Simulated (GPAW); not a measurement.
# A GW run on AlAs (P6_3mc) in GPAW, with inputs changed

What do changed inputs do to GW on AlAs (P6_3mc)?

Calculated with GPAW 26.7.0; LDA and many-body steps on it, plane waves.

### Step 1. The structure

The structure is hexagonal, space group P6_3mc (No. 186). The conventional cell has a = 4.002 Å, b = 4.002 Å, c = 6.578 Å, α = 90.00°, β = 90.00°, γ = 120.00°. Nearest to Al lie 4 As at 2.45 to 2.46 Å. Nearest to As lie 4 Al at 2.45 to 2.46 Å. Farther neighbours are not listed.

As a file:

```xyz
4
Lattice="4.0024 0.0000 0.0000 -2.0012 3.4662 0.0000 0.0000 0.0000 6.5778" Properties=species:S:1:pos:R:3 pbc="T T T"
Al    0.0000    2.3108    0.0045
Al    2.0012    1.1554    3.2934
As    0.0000    2.3108    2.4688
As    2.0012    1.1554    5.7577
```

The cell and positions are those that the Materials Project relaxed with its own functionals (PBE, PBE+U or r2SCAN), kept fixed. This is not the form that AlAs usually takes at ambient conditions.

### Step 2. Base

This step: GPAW 26.7.0; G0W0 on LDA, plane waves, PAW.

G0W0 replaces the xc potential by the self-energy, built once from these orbitals. Only a window of levels is corrected, while the sums run over the empty bands that the input names.

File run.py:

```python
import json
import numpy as np
from gpaw.mpi import world
from gpaw.response.g0w0 import G0W0

gw = G0W0('full.gpw',
    filename='gw',
    kpts=[0],
    bands=(6, 10),
    ecut=48,
    nbands=68,
    integrate_gamma='WS',
    ppa=True)
gw.calculate()
res = {mode: {k: v for k, v in r.items() if k != 'sigma_eskwn'}
       for mode, r in gw.all_results.items()}

if world.rank == 0:
    with open('result.json', 'w') as f:
        json.dump(res, f, default=lambda x: x.tolist())
```

Run with:

```bash
mpirun -n 4 gpaw python run.py
```

Numbers of over 12 decimals in the logs are rounded to 6 here.

Log:

```text
Using integrator: PointIntegrator
FrequencyGridDescriptor(from 0.000+0.000j to 0.000+27.211j eV, 2 points)
Nonperiodic BCs:  [False False False]
Using integrator: PointIntegrator
FrequencyGridDescriptor(from 0.000+0.000j to 0.000+27.211j eV, 2 points)
Nonperiodic BCs:  [False False False]
  ___  _ _ _
 |   || | | |
 | | || | | |
 |__ ||_____|
 |___|

BZ k-points: Symmetries present (total): 6

  [... matrices ...]
18 k-points: 3 x 3 x 2 Monkhorst-Pack grid + [0.000000,0.000000,1/4]
6 k-points in the irreducible part of the Brillouin zone
       k-points in crystal coordinates                weights
   0:     0.00000000    0.00000000    0.00000000          1/18
   1:     0.00000000    0.00000000    0.50000000          1/18
   2:     0.33333333    0.00000000    0.00000000          6/18
   3:     0.33333333    0.00000000    0.50000000          6/18
   4:     0.33333333    0.33333333    0.00000000          2/18
   5:     0.33333333    0.33333333    0.50000000          2/18

Distributing spins, k-points and bands (1 x 1 x 4) over 4 processes
Number of blocks: 1

Quasi particle states:
k-points (IBZ indices): [0]
Band range: (6, 10)
  [... matrices ...]
Computational parameters:
Plane wave cut-off: 48 eV
Number of bands: 68
Coulomb cutoff: None
Broadening: 0.1 eV

fxc modes: GW
Kernel: RPA
Using Godby-Needs plasmon-pole approximation:
  Fitting energy: i*E0, E0 = 1.000 Hartree
Summing all q:

Calculating screened Coulomb potential
No Coulomb truncation
FrequencyGridDescriptor(from 0.000+0.000j to 0.000+27.211j eV, 2 points)
Removing empty qpoint cache files...

Calculating chi0 body with:
    Ground state adapter containing:
    Number of spins: 1
    Number of kpoints: 18
    Number of irreducible kpoints: 6
    Number of completely occupied states: 8
    Number of partially occupied states: 8
    Occupied states memory: 1.708984375 M / cpu

    Linear response parametrization:
    q_c: [0.0, 0.0, 0.0]
    Number of frequency points: 2
    Planewave cutoff: 48.0
    Number of bands: 68
    Number of planewaves: 67
    Broadening (eta): 1e-06
    comm.size: 4
    kncomm.size: 4
    blockcomm.size: 1

    Memory estimate of potentially large arrays:
        chi0_wGG: 0.136993 M / cpu
Integrating chi0 body.

Symmetries of q_c:
    Direct symmetries (Uq -> q): 6
    Indirect symmetries (TUq -> q): 6
In total 12 allowed symmetries.

  [... matrices ...]
6 groups of equivalent kpoints. 66.666667% reduction.

Integral kind: response function
Integrating chi0 head and wings.

Symmetries of q_c:
    Direct symmetries (Uq -> q): 6
    Indirect symmetries (TUq -> q): 6
In total 12 allowed symmetries.

  [... matrices ...]
6 groups of equivalent kpoints. 66.666667% reduction.

Integral kind: response function wings

Calculating chi0 body with:
    Ground state adapter containing:
    Number of spins: 1
    Number of kpoints: 18
    Number of irreducible kpoints: 6
    Number of completely occupied states: 8
    Number of partially occupied states: 8
    Occupied states memory: 1.708984375 M / cpu

[... the further q-points ...]

Results:
f:      Occupation numbers
eps:     KS-eigenvalues [eV]
vxc:     KS vxc [eV]
exx:     Exact exchange [eV]
sigma:   Self-energies [eV]
dsigma:  Self-energy derivatives
Z:       Renormalization factors
qp:      QP-energies [eV]

k-point 0 (0): (0.000, 0.000, 0.000)                GW
band       f     eps     vxc     exx   sigma  dsigma       Z      qp
                                                                   GW
   6   1.000   4.114 -14.332 -16.129   1.971  -0.269   0.788   4.252
   7   1.000   4.114 -14.332 -16.129   1.972  -0.269   0.788   4.252
   8   0.000   5.778 -12.260  -7.620  -3.581  -0.261   0.793   6.618
   9   0.000   5.948 -14.424  -9.588  -3.453  -0.258   0.795   7.048
```

The job ended after 10 s (4 MPI ranks of Arm Neoverse N1, shared host; peak memory 1.1 GiB).

Numbers from this step:

| Quantity | Value |
| --- | --- |
| G0W0 gap on the points computed | 2.365 eV |
| least direct G0W0 gap on the computed points | 2.365 eV |
| Z at the valence top | 0.7881 |
| Z at the conduction bottom | 0.7929 |
| starting gap on the mesh | 1.664 eV |
| k of the valence top | 0, 0, 0 |
| k of the conduction bottom | 0, 0, 0 |

The gap on the mesh goes from 1.66 eV to 2.37 eV, a correction of +0.70 eV.

### Step 3. Unknown kernel

This step: G0W0 with a vertex from the B3LYP kernel on LDA, plane waves, PAW.

Edit run.py of step 2 so:

```diff
@@ -9,6 +9,7 @@
     bands=(6, 10),
-    ecut=48,
-    nbands=68,
+    ecut=64,
+    nbands=106,
     integrate_gamma='WS',
-    ppa=True)
+    ppa=True,
+    xc='B3LYP')
 gw.calculate()
```

Run with:

```bash
mpirun -n 4 gpaw python run.py
```

Log:

```text
Using integrator: PointIntegrator
FrequencyGridDescriptor(from 0.000+0.000j to 0.000+27.211j eV, 2 points)
Nonperiodic BCs:  [False False False]
Using integrator: PointIntegrator
FrequencyGridDescriptor(from 0.000+0.000j to 0.000+27.211j eV, 2 points)
Nonperiodic BCs:  [False False False]

--- the script ended with ---
AttributeError: 'XCFlags' object has no attribute 'xc'
```

It took 13 s on 4 MPI ranks; peak memory 0.55 GiB.

The run stopped with an error after 13 s.

The program's words: AttributeError: 'XCFlags' object has no attribute 'xc'

The fault put into this input: unknown kernel.

### Step 4. Side by side

Times are wall times on 4 MPI ranks of Arm Neoverse N1, shared host, good to a factor of about two.

| run | mesh | bands | screening cutoff (eV) | DFT gap (eV) | gap on the mesh (eV) | direct (eV) | time |
| --- | --- | --- | --- | --- | --- | --- | --- |
| base | 3×3×2 | 68 | 48 | 1.664 | 2.365 | 2.365 | 10 s |

### Step 5. Results

```json
{"base": "2.365 eV", "known limits": "not at the basis limit; no spin-orbit coupling; coarse k mesh"}
```

What this shows: Bands and cutoff are finite, so the gap is not at the basis limit. The miss can reach some tenths of an eV and take either sign; the mesh is an error of its own. These stock PAW sets were not made for GW; the filled d or f shell of As lies in the frozen core, which bears on start and correction. In the G0W0 run levels were corrected at 1 k point alone, so a gap called «on the mesh» is the least over those, and an edge elsewhere would be missed. The 3×3×2 mesh is coarse for this cell, which bears on the long-range parts of exchange and screening. The many-body steps are scalar-relativistic: spin-orbit coupling is not in them.

[Paths, hosts, dates, memory and timing lines, banners, echoed tables and standing remarks are left out of the program output.]

[Logs are printed without paths, hosts, clocks, repeated set-up lines and the standing remarks that a program may print on its own settings, such as how far it seeks lower states.]

[Runs of the session that timed out or met a known fault of the program may be left out.]

[Hosts, paths, dates, database ids (printed as entryN), source tags and the programs' standing remarks are cut or masked in the printed files.]
